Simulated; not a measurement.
# The vacancy V_Al in AlN (F-43m) at charge −1, part 2 of 2

One charge state (−1) of a vacancy in AlN (F-43m), run in a cell of 54 host atoms with 1 Al taken out.

Plane-wave PAW DFT, r2SCAN; relaxation and single points of a defect supercell at fixed charge in a uniform background.

So far: The starting structure; Relaxation, r2SCAN.

**3. Single point on the relaxed structure**

Level of this step: plane-wave PAW DFT, r2SCAN; single point of a charged defect supercell on the structure relaxed with r2SCAN; PAW set soft_1.

The relaxed structure is kept and the sampling changed to a 2×2×2 shifted mesh. This run also reports how far each state near the gap is spread, and the spin density at the nuclei.

The sampling is now a 2×2×2 shifted mesh.

qm1_M2.point/input.yaml reads:

```yaml
crystal:
  checkpoint: "../qm1_M2.relax.run"
  host: checkpoint
total_charge: -1
basis:
  ecutwfc: 500
  xc_grid: 2
hamiltonian:
  xc: r2scan
  pseudopotentials: { kind: paw, paw: { folder: soft_1 } }
kpoints:
  mp_grid: { grid: [2, 2, 2], shift: [0.5, 0.5, 0.5] }
magnetization:
  spin_polarized: true
  initial_magnetization: 2
  spin_locking: { lock_magnetization: hard }
scf:
  occupations: { method: fermi_dirac, width: 0.01 }
  max_iter: 100
output:
  forces: true
  eigenvalues: true
  charged_corrections:
    epsilon: 4.64
    static_epsilon: 8.51
    defect_position: [0.333333, 0.666667, 0.666667]
  eigenstates: { localisation: true }
  populations: true
  efg: {}
checkpoint:
  read: "../qm1_M2.relax.run"
  write: "../qm1_M2.point.run"
  compress: false
  write_wavefunctions: false
  write_every: 100000
```

Run with:

```sh
$ dft run input.yaml --threads 8 --pin off --max-ram 15073MiB --backend cpu --events-out ev --progress --plain --runs-dir out
```

Numbers of over 12 decimals in the logs are rounded to 6 here.

Log:

```text
[...]
crystal.checkpoint: the structure is that of <dir>, a `relax` run, at its step 8: its result, under r2scan at a charge of -1 e; 53 atoms read, 0 with a starting moment; crystal.structure_sha256 for this input is
[...]
Crystal: 53 atoms, lattice volume = 615.317 Å³
Basis set: ecut = 500 eV, 15593 PW (Γ), exchange–correlation on 144×144×144 points (8 copies of the dense FFT grid, shifted against one another)
Bands: 161, of which v1, the nominal top of the filled ones, is band 107 counted from 1 (106 counted from 0)
Symmetry: 1 space group operations
[...]
k-points: 4 of 8 (time reversal used)
[...]
Stability of the state it starts from, as read at its close in the collinear treatment: not read, because the mixer in use, unlike msr1, does not test its closes by its own steps (another_mixer); its run was given moments
Starting moments: Σ|m| = 2 μB on 53 of 53 sites; this step starts from the density that it was given
[...]
SCF iter  14: F=-24508.973448 eV  HF=-24508.973448 eV  |F-HF|=9.95e-9  |Δ(HF+E_count)|=   3.65e-8  Δρ=1.23e-6 (↑1.10e-6 ↓1.23e-6)  dr2=2.37e-8  dr2_τ=2.33e-10  dr2_m=8.78e-10  M=2.000 μB ∫|m|=2.302 μB  ethr=4.67e-11  ⟨swp⟩=18.9  Hψ=7798  notcnv=0
SCF 1 converged in 14 iterations: F = -24508.973448 eV  dr2 = 2.37e-8
[...]
this state was not tested for a lower state beside it, because the mixer in use, unlike msr1, does not test its closes by its own steps (another_mixer; see scf.mixing.algorithm and scf.lower_state_search)
SCF converged after 14 iterations
Magnetization: 2.0000 μB (108.0000 up, 106.0000 down)
Absolute magnetization: 2.3051 μB (∫|ρ↑−ρ↓|, with the PAW one-centre terms)
[...]
Per-site moments (μB) at R_I (Å): [(-2.728042088285958e-6, 0.801312), (-0.000592486, 0.803961), (7.797516445170071e-6, 0.802367), [... 50 left out ...]
Free energy (F): -24508.973448 eV
[...]
Internal energy: -24508.973448 eV  (E = F + TS)
E sigma→0 (E₀):  -24508.973448 eV
Entropy (-TS):   -0.000000 eV (-0.000 meV/atom)
Fermi energy:    6.939548 (↑ 7.977571, ↓ 6.939548) eV
[...]
--- Forces (eV/Å), atoms counted from 1 ---
  atom   1  Al     0.09626264     0.00981045     0.01296448
  atom   2  N     -0.08755476    -0.04785220    -0.04858716
  [... 15 atoms left out ...]
  atom  18  N     -0.05237537     0.04942402     0.04977652
  [... 2 atoms left out ...]
  atom  21  Al    -0.24161060     0.00330331    -0.05637016
  [... 1 atom left out ...]
  atom  23  Al     0.32189108    -0.52314908     0.31595350
  [... 6 atoms left out ...]
  atom  30  N      0.04975690    -0.05207681     0.05249975
  atom  31  Al     0.32537693     0.31241895    -0.50936228
  [... 2 atoms left out ...]
  atom  34  N      0.05115680     0.05368485    -0.05049212
  atom  35  N     -0.09603646    -0.09619087    -0.10328096
  [... 10 atoms left out ...]
  atom  46  Al     0.00993567    -0.05372703    -0.24415394
  [... 3 atoms left out ...]
  atom  50  Al     0.01092856    -0.24298137    -0.05504783
  [... 1 atom left out ...]
  atom  52  Al    -0.52240388     0.31229637     0.32321464
  [... 1 atom left out ...]
  max |Σ_I F_I| component: 1.36e-2 eV/Å
--- PAW observables at the nuclei: V_zz in 10²¹ V/m², potentials from the cell's mean, atoms counted from 1 ---
  [... 34 lines on atoms farther from the defect left out ...]
  atom  18  N  V_zz =    +4.724233   η = 0.0055   by run symmetry: allowed
            electrostatic potential = -515.018897 V   contact ρ = 1413.114332 e/Å³   contact ρ_s (e/Å³): all electrons +0.535757, valence +1.092153
  [... 4 lines on atoms farther from the defect left out ...]
  atom  21  Al V_zz =    -1.260062   η = 0.3185   by run symmetry: allowed
[...]
atom  23  Al V_zz =    -2.468329   η = 0.1940   by run symmetry: allowed
[...]
atom  30  N  V_zz =    +4.709428   η = 0.0054   by run symmetry: allowed
[...]
atom  31  Al V_zz =    -2.464150   η = 0.1793   by run symmetry: allowed
[...]
atom  34  N  V_zz =    +4.741262   η = 0.0049   by run symmetry: allowed
[...]
atom  35  N  V_zz =    +0.600581   η = 0.0075   by run symmetry: allowed
[...]
atom  46  Al V_zz =    -1.258218   η = 0.3205   by run symmetry: allowed
[...]
atom  50  Al V_zz =    -1.251419   η = 0.3232   by run symmetry: allowed
[...]
atom  52  Al V_zz =    -2.463884   η = 0.1924   by run symmetry: allowed
[...]
--- Charged-cell corrections in eV (Makov–Payne, q = -1.000 e, ε = 4.640 of the electrons, 8.510 with the ions) ---
[...]
E_corr1          = +0.526919  (monopole, q²α_M/2εL)
  F Makov-Payne    = n/a  (the rows are of the electrons' constant alone; dft place-levels tells what screens the charge)
[...]
--- Band table (eV; the first three rows and the last of 8) ---
[...]
[... further k-points left out ...]
--- Löwdin populations: 53 sites ---
  site symbol       q [e]    m [muB]
     0     Al      1.9338     0.0002
     1      N      6.0191    -0.0007
  [... 15 atoms left out ...]
    17      N      5.8705     0.5582
  [... 2 atoms left out ...]
    20     Al      1.9265    -0.0191
  [... 1 atom left out ...]
    22     Al      1.9267    -0.0096
  [... 6 atoms left out ...]
    29      N      5.8710     0.5572
    30     Al      1.9267    -0.0096
  [... 2 atoms left out ...]
    33      N      5.8701     0.5595
    34      N      6.0153     0.2255
  [... 10 atoms left out ...]
    45     Al      1.9266    -0.0190
  [... 3 atoms left out ...]
    49     Al      1.9265    -0.0191
  [... 1 atom left out ...]
    51     Al      1.9268    -0.0096
  [... 1 atom left out ...]
  spilling = 0.008113 (of n_electrons = 214.000000)
```

The job ended after 28 s (8 threads of Intel Xeon 6975P-C (Granite Rapids), shared host; peak memory 4.8 GiB; 3.1 min of CPU time).

In the SCF lines HF is the Harris–Foulkes energy and dr2 the Hartree energy of the density residual, in eV; the loop may stop once dr2 is under the threshold and the program's other checks hold. Hψ counts applications of the Hamiltonian.

Under r2SCAN at a 2×2×2 shifted mesh the largest force component on this structure is 0.52 eV/Å, so it isn't at rest in these settings.

From eigenstates.tsv, first k-point; energies on the run's zero. The participation number counts the atoms that a state is spread over, of 53; bands count from 0.

```csv
spin,band,energy (eV),occupation,participation,largest share on,share
down,100,5.200,1.00,27.0,N53,0.08
down,101,5.260,1.00,15.4,N20,0.11
down,102,5.333,1.00,30.7,N35,0.07
down,103,5.334,1.00,30.6,N35,0.07
down,104,5.640,1.00,7.1,N35,0.25
down,105,6.793,1.00,4.2,N35,0.45
down,106,7.411,0.00,3.6,N30,0.47
down,107,7.412,0.00,3.6,N34,0.43
down,108,10.100,0.00,51.3,N10,0.03
down,109,10.467,0.00,47.0,Al44,0.03
down,110,10.558,0.00,47.1,Al9,0.03
up,102,5.116,1.00,26.3,N35,0.08
up,103,5.267,1.00,27.3,N37,0.07
up,104,5.269,1.00,27.2,N37,0.07
up,105,5.804,1.00,5.3,N34,0.37
up,106,5.806,1.00,5.3,N30,0.34
up,107,5.987,1.00,2.7,N35,0.59
up,108,10.064,0.00,51.6,N10,0.03
up,109,10.442,0.00,47.2,Al9,0.03
up,110,10.552,0.00,47.0,Al9,0.03
up,111,10.552,0.00,47.0,Al9,0.03
up,112,11.235,0.00,42.2,Al27,0.03
```

Under r2SCAN at the first k-point of a 2×2×2 shifted mesh, the highest filled state is spin down, spread over 4 of 53 atoms, and the lowest empty one, 0.62 eV above it, is spin down, spread over 4 of 53 atoms.

Löwdin populations of the atoms near the centre, and their excess over far atoms of the same element, which can also hold differences between inequivalent host sites (the log counts sites from 0):

```csv
atom,distance from the centre (Å),electrons,excess
N35,2.18,6.015,-0.004
N34,2.25,5.870,-0.149
N30,2.25,5.871,-0.148
N18,2.26,5.871,-0.148
Al52,3.14,1.927,-0.004
Al23,3.14,1.927,-0.004
Al31,3.14,1.927,-0.004
Al50,3.19,1.927,-0.004
```

The largest moments in the atoms' spheres: N34 0.38, N18 0.38, N30 0.38, N35 0.15, N41 0.05, N49 0.05 μB.

Isotropic hyperfine couplings from the contact spin densities (Fermi contact term with core polarisation, no dipolar part), the largest:

```csv
atom,isotope,distance from the centre (Å),contact spin density (e/Å³),A (MHz)
N34,14N,2.25,0.537,12.9
N18,14N,2.26,0.536,12.8
N30,14N,2.25,0.535,12.8
Al21,27Al,3.19,-0.145,-12.5
Al5,27Al,3.19,-0.144,-12.5
Al50,27Al,3.19,-0.144,-12.5
Al13,27Al,3.19,-0.144,-12.5
Al46,27Al,3.19,-0.144,-12.4
Al25,27Al,3.19,-0.144,-12.4
Al33,27Al,3.21,-0.138,-11.9
```

From the caveats of place-levels on the r2SCAN run of this state at a 2×2×2 shifted mesh, each cut to its opening words:

- charge −1 (2 μB): its alignment with the host at atomic sites is doubtful: the mean over the far sites moves by +0.1700 eV from their farther parts to their nearer, more than [...]
- charge −1 (2 μB): the host's ions (past the first shell or, of a walk that freed a part, those that it held) aren't shown at rest: they stand up to 0.056 Å off their sites, 0.15 [...]
- charge −1 (2 μB): flagged: stability check not made

**4. Summary of results**

```json
{
 "charge": "−1",
 "total moment": "2.00 μB, locked in the input",
 "energy gained in the first finished relaxation of this state as set up": "2.76 eV, from the randomly displaced start",
 "largest displacement from the ideal sites": "0.30 Å",
 "atoms nearest to the centre": "N 2.18, N 2.25, N 2.25, N 2.26, Al 3.14, Al 3.14, Al 3.14, Al 3.19, Al 3.19, Al 3.19, Al 3.19, Al 3.19, Al 3.19 Å",
 "correction by place-levels, image charge and alignment (r2SCAN)": "0.60 eV",
 "highest filled state at the first k-point": "spin down, spread over 4 of 53 atoms",
 "lowest empty state at the first k-point": "0.62 eV above it, spin down, spread over 4 of 53 atoms",
 "largest moment in an atom's sphere": "0.38 μB on N34; 2 others come within a tenth of that"
}
```

In words: At charge −1 the cell relaxes by 2.76 eV from its start (a figure that depends in part on that start) in its first finished relaxation; after the last one (r2SCAN) atoms stand up to 0.30 Å from the ideal sites; at the first k-point the highest filled state is spread over 4 of 53 atoms and the lowest empty one lies 0.62 eV above it. place-levels (r2SCAN) holds charge −1 at 2 μB (lowest) and 0 μB (0.59 eV over the lowest), and puts (0/−1) at 1.69 eV and (−1/−2) at 2.33 eV above the valence top, with a gap of 3.84 eV. The energy fell by 2.759 eV from the randomly displaced start; against the sites as typed, N34 ends farthest off, by 0.30 Å, once the mean shift is taken out. Against a neutral run at the same places, place-levels reads the difference in charge as narrow (0.59 Å where it is widest against the cell, wide from 1.35 Å); the carrier so read can be that of either run. Keep in mind: r2SCAN makes the gap too small and tends to spread out bound carriers; force components of up to 0.52 eV/Å remain in a run at the final settings.

[Logs are printed without paths, hosts, clocks, repeated set-up lines and the standing remarks that a program may print on its own settings, such as how far it seeks lower states.]

[Hosts, paths, dates, database ids (printed as entryN), source tags and the programs' standing remarks are cut or masked in the printed files.]

[A defect's name tells the site on which it was built; relaxed atoms can leave that site.]

[For some hosts the program warned that the k-mesh of the response run may be too coarse for force constants and the static dielectric constant; such warnings are not shown here.]
